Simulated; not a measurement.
# Angle-resolved view of monolayer PbBi2Te2S2, part 2 of 4

How far below the vacuum do the levels of monolayer PbBi2Te2S2 lie, and where along the normal do they sit? Spin–orbit coupling is left out of the bands unless a step names it.

DFT, PBEsol, plane-wave PAW, default files, scalar-relativistic (the session's first sound run).

So far, gap on the k-mesh (eV): step 2 (the crystal that the slab is cut from) 0.258.

## (4) Bands by layer

The main run: bands along the zone's path, the projected DOS and the planar potential.

input.yaml reads:

```yaml
crystal:
  lattice:
    - [4.2701000002, 0.0, 0.0]
    - [-2.1350500001, 3.6980150768, 0.0]
    - [0.0, 0.0, 25.4540012116]
  atoms:
    - { symbol: Te, position: [0.6666666667, 0.3333333333, 0.6968517443] }
    - { symbol: Bi, position: [0.0, 0.0, 0.6285625414] }
    - { symbol: S, position: [0.3333333333, 0.6666666667, 0.5629699189] }
    - { symbol: Pb, position: [0.6666666667, 0.3333333333, 0.5] }
    - { symbol: S, position: [0.0, 0.0, 0.4370300811] }
    - { symbol: Bi, position: [0.3333333333, 0.6666666667, 0.3714374586] }
    - { symbol: Te, position: [0.6666666667, 0.3333333333, 0.3031482557] }
kpoints:
  mp_grid: { grid: [6, 6, 1] }
scf:
  occupations: { method: fermi_dirac, width: 0.02 }
  n_extra_bands: 12
hamiltonian:
  xc: pbesol
  pseudopotentials: { kind: paw }
output:
  forces: true
  write_potential: true
  volumetric_format: []
  efg: { contact_densities: true }
  dos:
    projected: true
    de: 0.05
    e_range: [-30, 12]
    method: { smearing: { sigma: 0.12, scheme: gaussian } }
  eigenstates:
    kpoints:
      - [0.33333333, 0.33333333, 0.0]
      - [0.31666667, 0.31666667, 0.0]
      - [0.3, 0.3, 0.0]
      - [0.28333333, 0.28333333, 0.0]
      - [0.26666667, 0.26666667, 0.0]
      - [0.25, 0.25, 0.0]
      # [... 40 more points ...]
      - [0.36666667, 0.26666667, 0.0]
      - [0.35, 0.3, 0.0]
    e_range: [-8.0, 6.0]
    unfold:
      supercell_matrix: [[1, 0, 0], [0, 1, 0], [0, 0, 1]]
      layers:
        axis: 3
        edges: [0.146002, 0.404234, 0.404334, 0.595666, 0.595766, 0.853997]
```

Launch:

```sh
$ dft run input.yaml --threads 4 --pin off --max-ram 8192MiB --backend cpu --events-out ev --progress --plain --runs-dir out
```

Numbers of over 12 decimals in the logs are rounded to 6 here.

The program printed:

```text
[...]
Crystal: 7 atoms, lattice volume = 401.941 Å³
Basis set: ecut = 420 eV, 7831 PW (Γ), exchange–correlation on 60×60×360 points (8 copies of the dense FFT grid, shifted against one another)
Bands: 56, of which v1, the nominal top of the filled ones, is band 44 counted from 1 (43 counted from 0)
Symmetry: 12 space group operations
[...]
k-points: 7 of 36
[...]
SCF iter   1: F=—  HF=-51814.151616 eV  |F-HF|=—  |Δ(HF+E_count)|=         —  Δρ=2.80e-3  dr2=1.52e-1  ethr=1.77e-3  ⟨swp⟩=9.7  Hψ=1996  notcnv=0  defer=4
[...]
SCF iter   8: F=-51814.135864 eV  HF=-51814.135864 eV  |F-HF|=2.58e-8  |Δ(HF+E_count)|=   2.01e-7  Δρ=2.25e-6  dr2=2.19e-8  ethr=1.14e-10  ⟨swp⟩=20.1  Hψ=3447  notcnv=0
SCF 1 converged in 8 iterations: F = -51814.135864 eV  dr2 = 2.19e-8
[...]
SCF converged after 8 iterations
Free energy (F): -51814.135864 eV
[...]
Internal energy: -51814.135864 eV  (E = F + TS)
E sigma→0 (E₀):  -51814.135864 eV
Fermi energy:    1.836493 eV
[...]
--- Forces (eV/Å), atoms counted from 1 ---
  atom   1  Te     0.00000000     0.00000000     0.10289836
  atom   2  Bi     0.00000000     0.00000000     0.07063875
  atom   3  S      0.00000000     0.00000000     0.03176680
  atom   4  Pb     0.00000000    -0.00000000     0.00000000
  atom   5  S     -0.00000000    -0.00000000    -0.03176680
  atom   6  Bi    -0.00000000    -0.00000000    -0.07063875
  atom   7  Te    -0.00000000    -0.00000000    -0.10289836
  max |Σ_I F_I| component: 2.78e-17 eV/Å
[...]
atom   1  Te V_zz =    -5.707448   η = 0.0000   by run symmetry: allowed
            electrostatic potential = -8640.599237 V   contact ρ = 1466668.969722 e/Å³
  atom   2  Bi V_zz =    -3.350270   η = 0.0000   by run symmetry: allowed
            electrostatic potential = -17820.648017 V   contact ρ = 17884191.315773 e/Å³
  atom   3  S  V_zz =    -0.726396   η = 0.0000   by run symmetry: allowed
            electrostatic potential = -1628.430131 V   contact ρ = 19704.068971 e/Å³
  atom   4  Pb V_zz =    +4.043530   η = 0.0000   by run symmetry: allowed
            electrostatic potential = -17470.261272 V   contact ρ = 16511975.870328 e/Å³
  atom   5  S  V_zz =    -0.726396   η = 0.0000   by run symmetry: allowed
            electrostatic potential = -1628.430131 V   contact ρ = 19704.068971 e/Å³
  atom   6  Bi V_zz =    -3.350270   η = 0.0000   by run symmetry: allowed
            electrostatic potential = -17820.648017 V   contact ρ = 17884191.315773 e/Å³
  atom   7  Te V_zz =    -5.707448   η = 0.0000   by run symmetry: allowed
            electrostatic potential = -8640.599237 V   contact ρ = 1466668.969722 e/Å³
--- Band table (eV; the first three rows and the last of 7) ---
  k-point 0: bands = [... 40 lower, 0.9647, 1.0431, 1.0431, 1.2201, 2.1456, 3.2092, 3.3202, 3.3202, ... 8 higher]
  k-point 1: bands = [... 40 lower, 0.7709, 0.9223, 1.0990, 1.3073, 2.8925, 3.6359, 3.7563, 4.0178, ... 8 higher]
  k-point 2: bands = [... 40 lower, 0.4025, 0.5143, 0.7529, 1.4915, 3.0040, 4.0070, 4.1570, 4.6237, ... 8 higher]
  k-point 6: bands = [... 40 lower, 0.1084, 0.8797, 0.8797, 1.3085, 4.0177, 4.0177, 4.8153, 5.1849, ... 8 higher]
```

It took 18 s on 4 threads of AMD EPYC 7B13 (Zen 3), shared host; peak memory 1.2 GiB.

Numbers from this step:

```
free energy                                    : -51814.1359 eV
Fermi energy                                   : 1.836 eV
share of occupied states in no projected shell : 0.0038 of the occupied states in the window
ionisation potential, upper face               : 5.519 eV
ionisation potential, lower face               : 5.519 eV
gap on the path                                : 0.63 eV
```

A(k,E), total over k along the path and E. Zero: valence-band maximum.

Values in eV⁻¹, 12 rows by 16 columns, each cell a mean:
```
3.0 2.7 2.7 2.8 2.6 2.2 2.1 2.1 2.2 2.6 3.0 2.2 2.0 2.3 2.5 2.9
3.3 3.5 3.1 2.3 1.9 0.9 1.1 1.1 1.2 3.0 3.1 2.7 2.4 2.7 3.3 3.3
1.8 2.0 2.5 3.1 3.2 3.4 2.9 3.3 4.0 2.4 2.0 2.0 2.3 2.3 1.8 1.8
0.1 0.1 0.2 0.5 1.1 2.1 2.1 2.1 1.3 1.0 1.0 0.9 1.0 0.5 0.2 0.1
0.5 0.3 0.4 0.8 0.8 1.1 1.5 1.3 0.7 0.9 1.0 0.6 0.3 0.8 0.7 0.5
2.5 2.9 3.3 3.1 3.9 4.8 5.7 5.2 4.7 3.9 3.3 2.7 2.8 2.4 2.4 2.5
2.7 2.5 2.2 2.9 3.6 4.3 4.5 4.6 3.7 2.8 2.4 2.6 2.7 2.6 2.5 2.7
1.5 2.1 3.0 2.9 2.8 1.3 0.3 0.6 2.2 2.9 3.0 3.4 3.3 2.9 2.1 1.5
3.9 3.3 2.3 1.7 0.3 0.1 0.1 0.1 0.1 0.9 1.4 1.2 1.3 1.9 2.8 3.7
0.3 0.3 0.2 0.1 0.1 0.0 0.0 0.0 0.0 0.1 0.4 0.9 1.0 1.0 0.9 0.4
0.0 0.0 0.0 0.0 0.1 0.2 0.6 0.4 0.1 0.0 0.0 0.1 0.1 0.1 0.0 0.0
0.0 0.0 0.2 0.7 0.8 0.7 0.4 0.6 0.9 0.9 0.7 0.3 0.1 0.1 0.0 0.0
```
Columns: k along the path (Å⁻¹) from 0 to 2.32; rows upwards: E (eV) from -7.36 to 4.94.

A(k,E), top over k along the path and E. Zero: valence-band maximum.

Values in eV⁻¹, 12 rows by 16 columns, each cell a mean:
```
0.47 0.42 0.47 0.48 0.44 0.38 0.38 0.37 0.37 0.45 0.58 0.52 0.52 0.55 0.51 0.49
1.08 1.17 1.04 0.78 0.62 0.22 0.24 0.23 0.32 0.97 1.02 0.93 0.84 0.95 1.11 1.08
0.60 0.62 0.76 1.01 1.09 1.24 1.07 1.21 1.40 0.80 0.64 0.67 0.75 0.74 0.56 0.58
0.04 0.04 0.05 0.13 0.30 0.65 0.69 0.66 0.36 0.30 0.29 0.28 0.28 0.14 0.05 0.04
0.12 0.09 0.13 0.23 0.24 0.36 0.48 0.41 0.23 0.24 0.26 0.16 0.09 0.20 0.17 0.12
0.68 0.79 0.94 0.94 1.29 1.73 2.22 1.96 1.59 1.32 1.10 0.85 0.84 0.71 0.68 0.67
0.87 0.80 0.73 0.90 0.95 0.84 0.58 0.75 0.89 0.76 0.75 0.86 0.92 0.87 0.81 0.86
0.50 0.66 0.86 0.76 0.61 0.20 0.04 0.08 0.41 0.67 0.65 0.78 0.80 0.77 0.67 0.53
0.98 0.82 0.52 0.35 0.05 0.02 0.01 0.01 0.03 0.20 0.39 0.37 0.40 0.51 0.70 0.94
0.08 0.07 0.04 0.02 0.01 0.01 0.01 0.01 0.01 0.02 0.08 0.19 0.20 0.20 0.19 0.10
0.01 0.01 0.01 0.01 0.01 0.02 0.05 0.04 0.01 0.01 0.01 0.01 0.01 0.01 0.01 0.01
0.01 0.01 0.01 0.03 0.05 0.06 0.04 0.05 0.06 0.04 0.03 0.01 0.01 0.01 0.01 0.01
```
Columns: k along the path (Å⁻¹) from 0 to 2.32; rows upwards: E (eV) from -7.36 to 4.94.

A(k,E), middle over k along the path and E. Zero: valence-band maximum.

Ten even steps from '_' (0.01 eV⁻¹) to '@' (3.97 eV⁻¹), each cell a mean:
```
##**++++++++--::..____________..::==****==..______::--++**##
::::--::::::==****##**++++++++**++--::::--========----::::::
==------::::....____..::::::......::::::::::..........::--==
......::::--::......____________::::::::::::::::::::::--::..
::::::----::::--::::::::....::::::::::::::::::............::
__________..::::::::::::--::--::......__________......______
__________________..::..__....................______________
______________________......________________________________
____________________....____________......________....______
========----========--::--::--==----..__....::::....::----==
....::::--::::::::::::------::::------====----------::::::..
::::--::::::::------==++**++==--..::::....::::::::::::::::::
::........::::====**@@@@%%@@@@%%**++----::::::::::........::
........::--==--==++::______..--====++==========----::......
::::--====::::==::______________::::..::--------====::..::::
====::::--==--____________________..::..............--++++==
======--..____________________________..::..________..::--==
__________________________________________..::::::....______
____________________________________________________________
________________________..__________________________________
________________..::::::::::::::::__________________________
__________..----..______________..------..__________________
```
Columns: k along the path (Å⁻¹) from 0 to 2.32; rows upwards: E (eV) from -7.36 to 4.94.

Peaks of A(k,E) at the labelled points: for each region the eleven nearest the zero at most, each over 6 % of that point's highest, and the highest may be left out; weight and spread sum the levels within three half widths or 0.3 eV, so near peaks share levels. Peaks of the spectral function, the first 40 of 97 rows:

| point | weight on | E (eV) | A (1/eV) | weight near the peak | rms spread of levels (eV) |
| --- | --- | --- | --- | --- | --- |
| K | total | -4.11 | 9.208 | 3 | 0.06 |
| K | total | -3.43 | 8.155 | 2 | 0 |
| K | total | -2.73 | 4.172 | 1 | 0 |
| K | total | -1.81 | 8.152 | 2 | 0 |
| K | total | -1.37 | 4.35 | 1 | 0 |
| K | total | -0.61 | 8.187 | 2 | 0 |
| K | total | -0.17 | 4.265 | 1 | 0 |
| K | total | 2.53 | 8.079 | 2 | 0 |
| K | total | 3.33 | 4.541 | 1 | 0 |
| K | total | 3.69 | 8.63 | 3 | 0.102 |
| K | total | 3.91 | 5.198 | 3 | 0.102 |
| K | top | -4.11 | 2.051 | 0.627 | 0.057 |
| K | top | -3.43 | 2.627 | 0.649 | 0 |
| K | top | -2.73 | 1.533 | 0.372 | 0 |
| K | top | -1.81 | 2.51 | 0.614 | 0 |
| K | top | -1.37 | 1.568 | 0.367 | 0 |
| K | top | -0.61 | 2.254 | 0.551 | 0 |
| K | top | -0.17 | 0.939 | 0.215 | 0 |
| K | top | 2.53 | 2.666 | 0.661 | 0 |
| K | top | 3.33 | 1.472 | 0.326 | 0 |
| K | top | 3.69 | 2.775 | 0.978 | 0.102 |
| K | top | 3.91 | 1.692 | 0.978 | 0.102 |
| K | middle | -4.11 | 5.102 | 1.745 | 0.062 |
| K | middle | -3.43 | 2.899 | 0.7 | 0 |
| K | middle | -2.73 | 1.102 | 0.256 | 0 |
| K | middle | -1.81 | 3.128 | 0.771 | 0 |
| K | middle | -1.37 | 1.215 | 0.266 | 0 |
| K | middle | -0.61 | 3.676 | 0.897 | 0 |
| K | middle | -0.17 | 2.387 | 0.57 | 0 |
| K | middle | 2.53 | 2.744 | 0.677 | 0 |
| K | middle | 3.33 | 1.595 | 0.347 | 0 |
| K | middle | 3.69 | 3.074 | 1.042 | 0.101 |
| K | middle | 3.91 | 1.811 | 1.042 | 0.101 |
| Γ | total | -1.89 | 10.12 | 4 | 0.072 |
| Γ | total | -1.75 | 10.2 | 4 | 0.072 |
| Γ | total | -1.41 | 4.97 | 1 | 0 |
| Γ | total | -1.05 | 4.912 | 1 | 0 |
| Γ | total | -0.49 | 14.04 | 6 | 0.126 |
| Γ | total | 0.65 | 4.169 | 1 | 0 |
| Γ | total | 1.83 | 9.625 | 3 | 0.052 |

The DOS has structure finer than the step of the table below, so its rows give means over 2 eV, whole bins alone (the curve runs from -24.3 to 5.37 eV). Peaks (eV: height): total -22.4: 88.2, -16.1: 40.5; S 3p -2.9: 3.20, -2.4: 3.51, -1.9: 3.67, -0.8: 3.08; Te 5p -1.9: 3.11, -1.5: 3.05, -1.1: 4.16, -0.5: 4.46; Bi 6p 2.2: 2.40, 2.6: 3.92, 3.2: 2.59, 3.9: 2.85; Bi 6s -12.7: 0.749, -10.7: 3.11, -9.4: 2.31, -8.7: 1.25.

DOS against E, zero at the valence-band maximum; means over each step; 7 of 11 lines; values in states/eV/cell:

| E (eV) | total | S 3p | Te 5p | Bi 6p | Bi 6s | Te 5s | S 3s |
| --- | --- | --- | --- | --- | --- | --- | --- |
| -22 | 10.00 | 0.00333 | 0.00525 | 4.5e-4 | 2.1e-5 | 0.00263 | 0.00166 |
| -20 | 0 | 0 | 0 | 0 | 0 | 0 | 0 |
| -18 | 0 | 0 | 0 | 0 | 0 | 0 | 0 |
| -16 | 5.00 | 0.0119 | 4.1e-5 | 0.00186 | 4.5e-4 | 1.4e-5 | 0.0174 |
| -14 | 0.187 | 0.00146 | 0.00395 | 0.00672 | 0.0509 | 0.0145 | 0.0856 |
| -12 | 2.44 | 0.0269 | 0.0416 | 0.166 | 0.453 | 0.312 | 1.22 |
| -10 | 2.40 | 0.0511 | 0.0746 | 0.136 | 0.838 | 1.01 | 0.249 |
| -8 | 1.78 | 0.184 | 0.0300 | 0.0540 | 0.394 | 0.423 | 0.103 |
| -6 | 0.194 | 0.0282 | 0.00162 | 0.00213 | 0.0112 | 0.00384 | 0.0439 |
| -4 | 2.77 | 1.10 | 0.482 | 0.811 | 0.00968 | 0.0404 | 0.0171 |
| -2 | 5.71 | 2.00 | 1.98 | 1.11 | 0.0667 | 0.0649 | 0.0605 |
| 0 | 3.54 | 1.25 | 1.64 | 0.247 | 0.141 | 0.0147 | 0.0173 |
| 2 | 3.70 | 0.217 | 0.898 | 1.62 | 0.0173 | 0.0582 | 0.134 |
| 4 | 5.01 | 0.760 | 0.708 | 1.46 | 0.00917 | 0.0410 | 0.0227 |

Simulated valence spectra by photon energy, shown to 13 eV, since a deeper line would dwarf them at some energies; the 100 % can be that line's tail at the edge; this run's widths, added to any smearing of the DOS itself: Gaussian 0.2 eV, Lorentzian 0.1 eV plus 0.03 an eV of depth. The intensity by binding energy, zero at the valence-band maximum; values in % of the maximum within 13 eV:

| binding energy (eV) | 21.2 eV | 40.8 eV | 100 eV | 1486.7 eV | 5414.7 eV |
| --- | --- | --- | --- | --- | --- |
| -1.0 | 1.28 | 1.58 | 2.12 | 2.06 | 1.97 |
| -0.5 | 2.88 | 3.13 | 3.85 | 3.76 | 3.53 |
| 0.0 | 37.9 | 36.3 | 42.3 | 41.1 | 37.9 |
| 0.5 | 91.7 | 91.2 | 92.4 | 92.8 | 83.8 |
| 1.0 | 89.3 | 89.3 | 91.3 | 88.4 | 76.6 |
| 1.5 | 65.1 | 65.7 | 63.5 | 65.1 | 59.2 |
| 2.0 | 70.0 | 62.6 | 76.1 | 71.2 | 68.0 |
| 2.5 | 60.1 | 49.2 | 67.7 | 59.5 | 60.0 |
| 3.0 | 47.5 | 37.7 | 53.8 | 47.0 | 48.3 |
| 3.5 | 49.8 | 40.5 | 53.7 | 49.6 | 52.7 |
| 4.0 | 19.9 | 15.9 | 22.7 | 20.8 | 22.6 |
| 4.5 | 16.3 | 12.3 | 19.5 | 17.4 | 19.3 |
| 5.0 | 3.73 | 3.50 | 5.96 | 5.62 | 6.20 |
| 5.5 | 1.28 | 1.82 | 3.59 | 3.65 | 4.07 |
| 6.0 | 0.942 | 1.64 | 3.81 | 4.27 | 5.04 |
| 6.5 | 1.30 | 1.92 | 5.94 | 8.14 | 10.6 |
| 7.0 | 2.03 | 2.32 | 8.55 | 12.9 | 18.0 |
| 7.5 | 4.17 | 3.38 | 14.4 | 23.7 | 36.5 |
| 8.0 | 3.53 | 5.81 | 23.9 | 24.0 | 34.0 |
| 8.5 | 4.68 | 10.3 | 44.3 | 36.2 | 49.2 |
| 9.0 | 5.13 | 12.6 | 54.5 | 42.7 | 57.4 |
| 9.5 | 6.00 | 17.0 | 74.9 | 55.4 | 73.4 |
| 10.0 | 1.62 | 8.77 | 35.6 | 28.3 | 36.1 |
| 10.5 | - | 13.4 | 52.5 | 50.2 | 64.8 |
| 11.0 | - | 19.3 | 78.7 | 73.8 | 89.8 |
| 11.5 | - | 12.3 | 47.4 | 56.7 | 61.1 |
| 12.0 | - | 10.4 | 37.8 | 55.8 | 57.3 |
| 12.5 | - | 8.54 | 28.6 | 42.3 | 45.7 |

Maxima picked by a test of local sharpness, so broad peaks and shoulders can be missing; peaks within 0.45 eV of a curve's cut are left out. Valence peaks, by row, the first 40 of 53 rows:

| photon energy (eV) | binding energy (eV) | height (% of the maximum within 13 eV) | main shell | its share (%) |
| --- | --- | --- | --- | --- |
| 21.2 | 9.405 | 6.526 | Bi 6s | 38.06 |
| 21.2 | 8.805 | 5.623 | Bi 6s | 42.55 |
| 21.2 | 7.655 | 4.409 | S 3p | 38.87 |
| 21.2 | 4.355 | 18.27 | Bi 6p | 36.1 |
| 21.2 | 3.555 | 51.96 | Te 5p | 41.89 |
| 21.2 | 2.505 | 61.06 | Te 5p | 44.67 |
| 21.2 | 1.905 | 77.35 | Te 5p | 61.79 |
| 21.2 | 0.655 | 100 | Te 5p | 76.68 |
| 40.8 | 22.45 | 1023 | Bi 5d | 99.94 |
| 40.8 | 16.16 | 139.4 | Pb 5d | 96.77 |
| 40.8 | 10.86 | 21.03 | Te 5s | 53.72 |
| 40.8 | 9.405 | 18.01 | Te 5s | 69.46 |
| 40.8 | 8.855 | 13.04 | Te 5s | 65.95 |
| 40.8 | 3.555 | 42.34 | Te 5p | 60.45 |
| 40.8 | 2.505 | 49.92 | Te 5p | 64.26 |
| 40.8 | 1.855 | 70.74 | Te 5p | 81.01 |
| 40.8 | 1.605 | 68.49 | Te 5p | 87.69 |
| 40.8 | 0.655 | 100 | Te 5p | 90.16 |
| 100 | 22.45 | 2035 | Bi 5d | 99.95 |
| 100 | 16.16 | 205.7 | Pb 5d | 95.24 |
| 100 | 10.86 | 85.99 | Te 5s | 71.8 |
| 100 | 9.405 | 79.39 | Te 5s | 86.11 |
| 100 | 8.855 | 56.79 | Te 5s | 82.78 |
| 100 | 4.355 | 21.53 | S 3p | 48.94 |
| 100 | 3.555 | 55.69 | S 3p | 44.12 |
| 100 | 2.505 | 68.84 | S 3p | 47.43 |
| 100 | 1.905 | 82.76 | Te 5p | 44.44 |
| 100 | 0.655 | 100 | Te 5p | 59.01 |
| 1487 | 22.45 | 1432 | Bi 5d | 99.85 |
| 1487 | 16.16 | 679.6 | Pb 5d | 98.89 |
| 1487 | 11.71 | 60.43 | S 3s | 57.2 |
| 1487 | 10.86 | 80.07 | Te 5s | 42.02 |
| 1487 | 9.405 | 58.66 | Te 5s | 63.51 |
| 1487 | 8.805 | 45.05 | Te 5s | 56.7 |
| 1487 | 7.655 | 24.73 | Pb 6s | 48.88 |
| 1487 | 4.355 | 19.28 | Te 5p | 28.77 |
| 1487 | 3.555 | 51.73 | Te 5p | 39.33 |
| 1487 | 2.505 | 60.49 | Te 5p | 42.14 |
| 1487 | 1.905 | 78.38 | Te 5p | 56.98 |
| 1487 | 0.605 | 100 | Te 5p | 71.56 |

The planar mean, electrostatic potential oscillates, so the rows of the table below give means over windows of 2.83 Å about each position, cut where the curve ends. Its maxima inside the range that stand out by 2 % of the span (Å: eV): 7.6: 1.98, 10.5: -1.37, 11.7: -1.80, 13.7: -1.80, 15.0: -1.37, 17.8: 1.98. Its minima: 7.2: 0.00356, 9.5: -10.9, 11.2: -2.78, 12.7: -6.04, 14.3: -2.78, 16.0: -10.9, 18.2: 0.00356.

From the valence-band maximum. Planar mean, electrostatic potential against z; means over each step:

| z (Å) | planar mean, electrostatic potential (eV) |
| --- | --- |
| 1.42 | 5.52 |
| 4.25 | 5.50 |
| 7.08 | 1.91 |
| 9.91 | -5.22 |
| 12.73 | -3.71 |
| 15.57 | -5.22 |
| 18.39 | 1.95 |
| 21.23 | 5.50 |
| 24.05 | 5.52 |

The intensity has structure finer than the step of the table below, so its rows give means over 1 eV, whole bins alone (the curve runs from -24.3 to 1.47 eV). Peaks (eV: height): S K-beta -2.5: 98.9, -0.7: 99.8; S K-beta, E along x -2.5: 104, -0.4: 91.4; S K-beta, E along y -2.5: 104, -0.4: 91.4; S K-beta, E along z -0.9: 138; S L2,3 -11.8: 99.7.

Shapes are the site's partial DOS without matrix elements, which overweights lines from ligand s bands. Intensity against emission energy less the core level's binding energy, zero at the valence-band maximum; means over each step; values in % of the unpolarised maximum:

| emission energy less the core level's binding energy (eV) | S K-beta | S K-beta, E along x | S K-beta, E along y | S K-beta, E along z | S L2,3 |
| --- | --- | --- | --- | --- | --- |
| -23 | 0.230 | 0.232 | 0.232 | 0.226 | 0.183 |
| -22 | 0.260 | 0.262 | 0.262 | 0.254 | 0.221 |
| -21 | 0.196 | 0.197 | 0.197 | 0.193 | 0.179 |
| -20 | 0.202 | 0.204 | 0.204 | 0.200 | 0.218 |
| -19 | 0.234 | 0.236 | 0.236 | 0.230 | 0.288 |
| -18 | 0.299 | 0.303 | 0.303 | 0.292 | 0.421 |
| -17 | 0.528 | 0.540 | 0.540 | 0.506 | 0.931 |
| -16 | 0.875 | 0.908 | 0.908 | 0.808 | 2.17 |
| -15 | 0.569 | 0.581 | 0.581 | 0.547 | 1.72 |
| -14 | 0.662 | 0.666 | 0.666 | 0.653 | 5.13 |
| -13 | 1.26 | 1.25 | 1.25 | 1.27 | 33.7 |
| -12 | 1.92 | 1.82 | 1.82 | 2.11 | 82.5 |
| -11 | 2.85 | 2.93 | 2.93 | 2.68 | 50.9 |
| -10 | 3.07 | 3.47 | 3.47 | 2.29 | 9.21 |
| -9 | 4.78 | 4.81 | 4.81 | 4.72 | 5.80 |
| -8 | 9.05 | 9.74 | 9.74 | 7.67 | 6.26 |
| -7 | 9.47 | 9.66 | 9.66 | 9.07 | 8.66 |
| -6 | 6.57 | 6.39 | 6.39 | 6.94 | 1.96 |
| -5 | 17.7 | 17.8 | 17.8 | 17.4 | 0.526 |
| -4 | 51.9 | 52.4 | 52.4 | 50.8 | 1.42 |
| -3 | 88.5 | 92.8 | 92.8 | 79.9 | 2.32 |
| -2 | 93.6 | 92.7 | 92.7 | 95.3 | 4.85 |
| -1 | 91.3 | 77.9 | 77.9 | 118 | 2.44 |
| 0 | 56.5 | 61.5 | 61.5 | 46.5 | 1.01 |

(Continued in part 3 of 4.)

[Logs are printed without paths, hosts, clocks, repeated set-up lines and the standing remarks that a program may print on its own settings, such as how far it seeks lower states.]

[Hosts, paths, dates, database ids (printed as entryN), source tags and the programs' standing remarks are cut or masked in the printed files.]

[Maps of the electrostatic potential energy from the program leave out the sawtooth potential of an applied field or a dipole correction, so their vacuum need not be flat; work functions include it.]
